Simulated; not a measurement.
## A breaking trace: 1-atom Au bridge, between Au (111) faces with pyramids

Aim: conductance and force as the electrodes are drawn apart.

The experiment to be reproduced. Chains of single gold atoms pulled in an STM with a force sensor at low temperature conduct close to 1 G0 and break at 1.5 ± 0.3 nN (Rubio-Bollinger et al., Phys. Rev. Lett. (2001), arXiv:cond-mat/0105277).

Main program and level: unnamed code; DFT PBE, plane waves, PAW; relaxation of a junction, electrodes held but for their tips, in the first sound run; inputs show where later runs differ.

Most raw output is cut from this account.

## 1. The starting structure

The cell holds 63 atoms: 63 Au. Its edges and angles: a = 8.825 Å, b = 8.825 Å, c = 26.575 Å, α = 90.0°, β = 90.0°, γ = 60.0°. Electrodes: Au (111) 3x3 face with a four-atom pyramid; the apex atoms were set 5.295 Å apart. Regions: lower lead, 31 atoms (31 Au); bridge, 1 atom (1 Au); upper lead, 31 atoms (31 Au). The structure is stacked along c, and the current runs across the ab planes.

## 2. Relaxation of the scattering region, displacement 0 Å

The bridge and the electrodes' tips relax, while 54 atoms stay at the lead's spacing, so that the ends still repeat as a lead.

input.yaml reads:

```yaml
crystal:
  lattice:
    - [8.8246926292, 0.0, 0.0]
    - [4.4123463146, 7.6424079975, 0.0]
    - [0.0, 0.0, 26.5745608592]
  atoms:
    - { symbol: Au, position: [0.722222222, 0.722222222, 0.0] }
    - { symbol: Au, position: [0.722222222, 0.055555556, 0.0] }
    - { symbol: Au, position: [0.722222222, 0.388888889, 0.0] }
    - { symbol: Au, position: [0.055555556, 0.722222222, 0.0] }
    - { symbol: Au, position: [0.055555556, 0.055555556, 0.0] }
    - { symbol: Au, position: [0.055555556, 0.388888889, 0.0] }
    - { symbol: Au, position: [0.388888889, 0.722222222, 0.0] }
    - { symbol: Au, position: [0.388888889, 0.055555556, 0.0] }
[... 51 atom lines left out ...]
    - { symbol: Au, position: [0.944444444, 0.277777778, 0.909621193] }
    - { symbol: Au, position: [0.277777778, 0.611111111, 0.909621193] }
    - { symbol: Au, position: [0.277777778, 0.944444444, 0.909621193] }
    - { symbol: Au, position: [0.277777778, 0.277777778, 0.909621193] }
kpoints:
  mp_grid: { grid: [2, 2, 1] }
scf:
  occupations: { method: fermi_dirac, width: 0.1 }
hamiltonian:
  xc: pbe
relax:
  constraints:
    - { sites: [0, 1, 2, 3, 4, 5, 6, 7, 8, 9, 10, 11, 12, 13, 14, 15, 16, 17, 18, 19, 20, 21, 22, 23, 24, 25, 26, 36, 37, 38, 39, 40, 41, 42, 43, 44, 45, 46, 47, 48, 49, 50, 51, 52, 53, 54, 55, 56, 57, 58, 59, 60, 61, 62] }
  f_tol: 0.05
  max_steps: 45
```

On the command line:

```
$ dft run input.yaml --threads 16 --pin off --max-ram 61440MiB --backend cuda --events-out ev --progress --plain --runs-dir out --max-vram 78GiB
```

It took 4.3 s on 1 × NVIDIA GB200 with 16 threads of Arm Neoverse V2, shared host; peak memory 1.6 GiB; 11 s of CPU time.

Relaxation path:

```tsv
step	energy less that of the first step (eV)	largest force component (eV/Å)
1	0.0000	0.5890
2	-0.2379	0.3881
3	-0.3226	0.0527
4	-0.3248	0.0189
```

The run keeps the 2 symmetry operations that it works with, so distortions that break them were not tested.

The atoms that moved most (Å):

```tsv
atom	dx	dy	dz	length
Au35	0.030	-0.017	0.133	0.137
Au28	0.030	0.017	-0.133	0.137
Au34	-0.029	-0.017	0.133	0.137
Au29	-0.029	0.017	-0.133	0.137
Au36	0.000	0.034	0.133	0.137
Au30	0.000	-0.034	-0.133	0.137
Au33	0.007	0.000	0.091	0.091
Au31	0.007	0.000	-0.091	0.091
```

Numbers from this step:

| Quantity | Value |
| --- | --- |
| energy at zero smearing | -828394.9302 eV |

The largest force component on a free atom ends at 0.019 eV/Å, under the limit of 0.05. The apex atoms end 5.48 Å apart, and their nearest bridge atoms lie at 2.74 Å (Au–Au) and 2.74 Å (Au–Au).

## 3. Transmission, displacement 0 Å

This step: DFT PBE, plane waves, PAW; transmission of a junction between electrodes.

The cell is now read as a scatterer between two semi-infinite leads, named by two sites one period apart. The scattering states in its self-consistent potential are matched to the leads' states at each energy. A mesh across the current samples the surface zone of the faces.

input.yaml reads:

```yaml
crystal:
  lattice:
    - [8.8246926292, 0.0, 0.0]
    - [4.4123463146, 7.6424079975, 0.0]
    - [0.0, 0.0, 26.5745608592]
  atoms:
    - { symbol: Au, position: [0.722222222, 0.722222222, -2.0e-10] }
    - { symbol: Au, position: [0.722222222, 0.055555556, -2.0e-10] }
    - { symbol: Au, position: [0.722222222, 0.388888889, -2.0e-10] }
    - { symbol: Au, position: [0.055555556, 0.722222222, -2.0e-10] }
    - { symbol: Au, position: [0.0555555555, 0.055555556, -2.0e-10] }
    - { symbol: Au, position: [0.0555555555, 0.388888889, -2.0e-10] }
    - { symbol: Au, position: [0.388888889, 0.722222222, -2.0e-10] }
    - { symbol: Au, position: [0.3888888885, 0.055555556, -2.0e-10] }
[... 51 atom lines left out ...]
    - { symbol: Au, position: [0.944444444, 0.277777778, 0.9096211928] }
    - { symbol: Au, position: [0.277777778, 0.611111111, 0.9096211928] }
    - { symbol: Au, position: [0.277777778, 0.944444444, 0.9096211928] }
    - { symbol: Au, position: [0.277777778, 0.277777778, 0.9096211928] }
kpoints:
  mp_grid: { grid: [4, 4, 1] }
scf:
  occupations: { method: fermi_dirac, width: 0.1 }
hamiltonian:
  xc: pbe
output:
  transmission:
    leads: [[54, 0]]
    e_range: [-0.42, 0.42]
    de: 0.035
    kmesh: [4, 4]
  write_potential: true
  write_density: true
  volumetric_format: npy
```

It took 2.3 min on 1 × NVIDIA GB200 with 16 threads; peak memory 9.1 GiB; 16 min of CPU time.

Numbers from this step:

```yaml
energy_at_zero_smearing: -828396.7309 eV
transmission_at_the_energy_nearest_the_fermi_level_one_spin: 0.9386
step_of_the_lead_s_hamiltonian: 40.8 meV
conductance_of_the_junction: 0.9361 G₀
conductance_of_the_bulk_lead_a_3x3_cell_mean_over_the_mesh: 7.674 G₀
channels_of_the_bulk_lead_one_spin_mean_over_the_mesh: 7.688
```

The transmission, one spin by energy, zero at the Fermi level:

```tsv
energy (eV)	transmission, one spin
-0.420	0.923
-0.385	0.918
-0.350	0.914
-0.315	0.911
-0.280	0.909
-0.245	0.909
-0.210	0.914
-0.175	0.915
-0.140	0.919
-0.105	0.923
-0.070	0.929
-0.035	0.935
0.000	0.939
0.035	0.942
0.070	0.938
0.105	0.932
0.140	0.912
0.175	0.869
0.210	0.707
0.245	0.733
0.280	0.783
0.315	0.834
0.350	0.907
0.385	0.957
0.420	0.982
```

The open channels of the lead, one spin by energy, zero at the Fermi level:

energy (eV), open channels of the lead, one spin and a bar from the least value:
```
   -0.420       6.56 
   -0.385       6.56 
   -0.350       6.56 
   -0.315       7.31 ####################
   -0.280       7.69 ##############################
   -0.245       7.69 ##############################
   -0.210       7.69 ##############################
   -0.175       7.69 ##############################
   -0.140       7.69 ##############################
   -0.105       7.69 ##############################
   -0.070       7.69 ##############################
   -0.035       7.69 ##############################
    0.000       7.69 ##############################
    0.035       7.69 ##############################
    0.070       7.69 ##############################
    0.105       7.69 ##############################
    0.140       7.69 ##############################
    0.175       7.69 ##############################
    0.210       7.31 ####################
    0.245       7.31 ####################
    0.280       7.31 ####################
    0.315       7.06 #############
    0.350       7.31 ####################
    0.385       7.31 ####################
    0.420       7.31 ####################
```

The planar mean of the electrostatic potential energy, less the Fermi level oscillates, so the rows of the table below give means over windows of 2.51 Å about each position, cut where the curve ends. Its maxima inside the range that stand out by 2 % of the span (Å: eV): 1.2: 0.909, 3.5: 0.875, 6.2: 2.12, 8.4: 4.25, 10.9: 5.35, 13.3: 5.37, 15.8: 4.25, 18.0: 2.22, 20.5: 0.919, 22.9: 0.761, 25.4: 0.904. Its minima: 2.5: -16, 4.9: -16.0, 6.9: -1.71, 9.4: 3.11, 12.1: 3.52, 14.9: 3.07, 17.0: -1.71, 19.5: -15.8, 21.7: -16.1, 24.2: -16.2.

Table of planar mean of the electrostatic potential energy, less the Fermi level by z; means over each step:

```tsv
z (Å)	planar mean of the electrostatic potential energy, less the Fermi level (eV)
1.25	-8.17
3.76	-8.08
6.27	-2.42
8.79	3.24
11.29	4.50
13.80	4.40
16.31	1.50
18.82	-6.68
21.33	-7.70
23.84	-7.52
26.35	-5.45
```

By hand: the program gives 1.0754 × 10^14 S/m² over the cell's cross-section of 67.44 Å² = 6.744 × 10^-19 m², so one cell conducts 7.253 × 10^-5 S. Divided by G0 = 2e²/h = 7.748 × 10^-5 S this is 0.936 G0, a resistance of 13.8 kΩ.

The conductance is 0.936 G₀. The lead's Hamiltonian steps by 40.8 meV, which the program calls too much for a lead. The largest term of the program's error estimate is 13 %, from the k-mesh.

## 4. Relaxation of the scattering region, displacement 0.3 Å

This step: DFT PBE, plane waves, PAW; relaxation of a junction, electrodes held but for their tips.

The electrodes are moved to a displacement of 0.3 Å, starting from the last relaxed geometry, with the added length put in thirds behind each tip atom and into one gap between the tips; the free atoms then relax.

The cell differs from the one that the last finished run ended in (c 26.575 → 26.875 Å).

input.yaml reads:

```yaml
crystal:
  lattice:
    - [8.8246926292, 0.0, 0.0]
    - [4.4123463146, 7.6424079975, 0.0]
    - [0.0, 0.0, 26.8745608592]
  atoms:
    - { symbol: Au, position: [0.722222222, 0.722222222, 0.0] }
    - { symbol: Au, position: [0.722222222, 0.055555556, 0.0] }
    - { symbol: Au, position: [0.722222222, 0.388888889, 0.0] }
    - { symbol: Au, position: [0.055555556, 0.722222222, 0.0] }
    - { symbol: Au, position: [0.055555556, 0.055555556, 0.0] }
    - { symbol: Au, position: [0.055555556, 0.388888889, 0.0] }
    - { symbol: Au, position: [0.388888889, 0.722222222, 0.0] }
    - { symbol: Au, position: [0.388888889, 0.055555556, 0.0] }
[... 51 atom lines left out ...]
    - { symbol: Au, position: [0.944444444, 0.277777778, 0.910630089] }
    - { symbol: Au, position: [0.277777778, 0.611111111, 0.910630089] }
    - { symbol: Au, position: [0.277777778, 0.944444444, 0.910630089] }
    - { symbol: Au, position: [0.277777778, 0.277777778, 0.910630089] }
kpoints:
  mp_grid: { grid: [2, 2, 1] }
scf:
  occupations: { method: fermi_dirac, width: 0.1 }
hamiltonian:
  xc: pbe
relax:
  constraints:
    - { sites: [0, 1, 2, 3, 4, 5, 6, 7, 8, 9, 10, 11, 12, 13, 14, 15, 16, 17, 18, 19, 20, 21, 22, 23, 24, 25, 26, 36, 37, 38, 39, 40, 41, 42, 43, 44, 45, 46, 47, 48, 49, 50, 51, 52, 53, 54, 55, 56, 57, 58, 59, 60, 61, 62] }
  f_tol: 0.05
  max_steps: 45
```

The job ended after 6.3 s (1 × NVIDIA GB200 with 16 threads; peak memory 1.7 GiB).

Relaxation path:

```tsv
step	energy less that of the first step (eV)	largest force component (eV/Å)
1	0.0000	0.3906
2	-0.0220	0.0765
3	-0.0246	0.0535
4	-0.0253	0.0028
```

The atoms that moved most (Å):

```tsv
atom	dx	dy	dz	length
Au32	-0.030	0.000	0.049	0.057
Au31	-0.006	0.000	-0.036	0.037
Au33	-0.006	0.000	0.035	0.036
Au34	-0.009	-0.005	-0.015	0.019
Au29	-0.009	0.005	0.015	0.019
Au36	0.000	0.010	-0.015	0.018
Au30	0.000	-0.010	0.015	0.018
Au35	0.009	-0.005	-0.015	0.018
```

By hand: the energy changes by +0.2894 eV over 0.30 Å, a mean force of 0.965 eV/Å × 1.602 = 1.55 nN, on the relaxations' thin mesh.

The largest force component on a free atom ends at 0.003 eV/Å, under the limit of 0.05. The apex atoms end 5.65 Å apart, and their nearest bridge atoms lie at 2.82 Å (Au–Au) and 2.83 Å (Au–Au).

## 5. Transmission between the leads, displacement 0.3 Å

This step: DFT PBE, plane waves, PAW; transmission of a junction between electrodes.

The transmission is computed for this geometry in the same way.

input.yaml, as its differences from that of step 4:

```diff
@@ -33,11 +33,11 @@
     - { symbol: Au, position: [0.611111111, 0.611111111, 0.178739822] }
-    - { symbol: Au, position: [0.391163474, 0.391155384, 0.263171586] }
-    - { symbol: Au, position: [0.717843626, 0.39107614, 0.263160487] }
-    - { symbol: Au, position: [0.391120015, 0.71776356, 0.263166379] }
-    - { symbol: Au, position: [0.500773812, 0.500011064, 0.351557196] }
-    - { symbol: Au, position: [0.503554161, 0.5, 0.453454549] }
-    - { symbol: Au, position: [0.500784877, 0.499988936, 0.559072892] }
-    - { symbol: Au, position: [0.608919766, 0.60892386, 0.647469602] }
-    - { symbol: Au, position: [0.282318858, 0.608844616, 0.647458502] }
-    - { symbol: Au, position: [0.608883575, 0.28223644, 0.64746371] }
+    - { symbol: Au, position: [0.3918277742, 0.3917993783, 0.2637258285] }
+    - { symbol: Au, position: [0.7164621943, 0.3917833106, 0.2637260308] }
+    - { symbol: Au, position: [0.3918196809, 0.7164178573, 0.2637259718] }
+    - { symbol: Au, position: [0.5000829999, 0.4999999106, 0.3502048015] }
+    - { symbol: Au, position: [0.5001890085, 0.4999996827, 0.4552606169] }
+    - { symbol: Au, position: [0.5000701008, 0.4999997838, 0.5603937948] }
+    - { symbol: Au, position: [0.6082341423, 0.6082088515, 0.6468950502] }
+    - { symbol: Au, position: [0.2836326886, 0.6081957768, 0.64689541] }
+    - { symbol: Au, position: [0.6082277527, 0.2835940263, 0.6468951689] }
     - { symbol: Au, position: [0.388888889, 0.388888889, 0.731890266] }
@@ -70,3 +70,3 @@
 kpoints:
-  mp_grid: { grid: [2, 2, 1] }
+  mp_grid: { grid: [4, 4, 1] }
 scf:
@@ -75,6 +75,10 @@
   xc: pbe
-relax:
-  constraints:
-    - { sites: [0, 1, 2, 3, 4, 5, 6, 7, 8, 9, 10, 11, 12, 13, 14, 15, 16, 17, 18, 19, 20, 21, 22, 23, 24, 25, 26, 36, 37, 38, 39, 40, 41, 42, 43, 44, 45, 46, 47, 48, 49, 50, 51, 52, 53, 54, 55, 56, 57, 58, 59, 60, 61, 62] }
-  f_tol: 0.05
-  max_steps: 45
+output:
+  transmission:
+    leads: [[54, 0]]
+    e_range: [-0.42, 0.42]
+    de: 0.035
+    kmesh: [4, 4]
+  write_potential: true
+  write_density: true
+  volumetric_format: npy
```

The job ended after 2.2 min (1 × NVIDIA GB200 with 16 threads; peak memory 9 GiB).

Numbers from this step:

| Item | Value |
| --- | --- |
| energy at zero smearing | -828396.4410 eV |
| transmission at the energy nearest the Fermi level, one spin | 0.9335 |
| step of the lead's Hamiltonian | 40.5 meV |
| conductance of the junction | 0.9326 G₀ |
| conductance of the bulk lead, a 3×3 cell, mean over the mesh | 7.673 G₀ |

The transmission, one spin by energy, zero at the Fermi level:

```tsv
energy (eV)	transmission, one spin
-0.420	0.929
-0.385	0.922
-0.350	0.916
-0.315	0.911
-0.280	0.907
-0.245	0.906
-0.210	0.909
-0.175	0.909
-0.140	0.913
-0.105	0.916
-0.070	0.922
-0.035	0.929
0.000	0.933
0.035	0.938
0.070	0.937
0.105	0.928
0.140	0.907
0.175	0.862
0.210	0.695
0.245	0.721
0.280	0.775
0.315	0.838
0.350	0.914
0.385	0.961
0.420	0.971
```

The conductance is 0.933 G₀. The conductance is 1.00 times that of the last run that gave one. The lead's Hamiltonian steps by 40.5 meV, which the program calls too much for a lead. The largest term of the program's error estimate is over 1000 %, from the steps of its leads' Hamiltonians or their offsets.

## 6. Relaxing the junction, displacement 0.6 Å

This step: DFT PBE, plane waves, PAW; relaxation of a junction, electrodes held but for their tips.

The electrodes are moved to a displacement of 0.6 Å, starting from the last relaxed geometry, with the added length put in thirds behind each tip atom and into one gap between the tips; the free atoms then relax.

The cell differs from the one that the last finished run ended in (c 26.875 → 27.175 Å).

input.yaml reads:

```yaml
crystal:
  lattice:
    - [8.8246926292, 0.0, 0.0]
    - [4.4123463146, 7.6424079975, 0.0]
    - [0.0, 0.0, 27.1745608592]
  atoms:
    - { symbol: Au, position: [0.722222222, 0.722222222, 0.0] }
    - { symbol: Au, position: [0.722222222, 0.055555556, 0.0] }
    - { symbol: Au, position: [0.722222222, 0.388888889, 0.0] }
    - { symbol: Au, position: [0.055555556, 0.722222222, 0.0] }
    - { symbol: Au, position: [0.055555556, 0.055555556, 0.0] }
    - { symbol: Au, position: [0.055555556, 0.388888889, 0.0] }
    - { symbol: Au, position: [0.388888889, 0.722222222, 0.0] }
    - { symbol: Au, position: [0.388888889, 0.055555556, 0.0] }
[... 51 atom lines left out ...]
    - { symbol: Au, position: [0.944444444, 0.277777778, 0.911616709] }
    - { symbol: Au, position: [0.277777778, 0.611111111, 0.911616709] }
    - { symbol: Au, position: [0.277777778, 0.944444444, 0.911616709] }
    - { symbol: Au, position: [0.277777778, 0.277777778, 0.911616709] }
kpoints:
  mp_grid: { grid: [2, 2, 1] }
scf:
  occupations: { method: fermi_dirac, width: 0.1 }
hamiltonian:
  xc: pbe
relax:
  constraints:
    - { sites: [0, 1, 2, 3, 4, 5, 6, 7, 8, 9, 10, 11, 12, 13, 14, 15, 16, 17, 18, 19, 20, 21, 22, 23, 24, 25, 26, 36, 37, 38, 39, 40, 41, 42, 43, 44, 45, 46, 47, 48, 49, 50, 51, 52, 53, 54, 55, 56, 57, 58, 59, 60, 61, 62] }
  f_tol: 0.05
  max_steps: 45
```

It took 6 s on 1 × NVIDIA GB200 with 16 threads; peak memory 1.6 GiB; 15 s of CPU time.

The steps of the relaxation:

```tsv
step	energy less that of the first step (eV)	largest force component (eV/Å)
1	0.0000	0.3014
2	-0.0188	0.0962
3	-0.0222	0.0368
```

The atoms that moved most (Å):

```tsv
atom	dx	dy	dz	length
Au33	0.000	0.000	0.045	0.045
Au31	-0.001	0.000	-0.045	0.045
Au29	-0.008	0.005	0.015	0.018
Au30	0.000	-0.009	0.015	0.018
Au34	-0.008	-0.005	-0.015	0.018
Au28	0.007	0.004	0.015	0.018
Au36	0.000	0.009	-0.015	0.018
Au35	0.008	-0.005	-0.015	0.017
```

The largest force component on a free atom ends at 0.037 eV/Å, under the limit of 0.05. The apex atoms end 5.84 Å apart, and their nearest bridge atoms lie at 2.87 Å (Au–Au) and 2.96 Å (Au–Au).

(Continued in part 2 of 3.)

[Logs are printed without paths, hosts, clocks, repeated set-up lines and the standing remarks that a program may print on its own settings, such as how far it seeks lower states.]

[Hosts, paths, dates, database ids (printed as entryN), source tags and the programs' standing remarks are cut or masked in the printed files.]
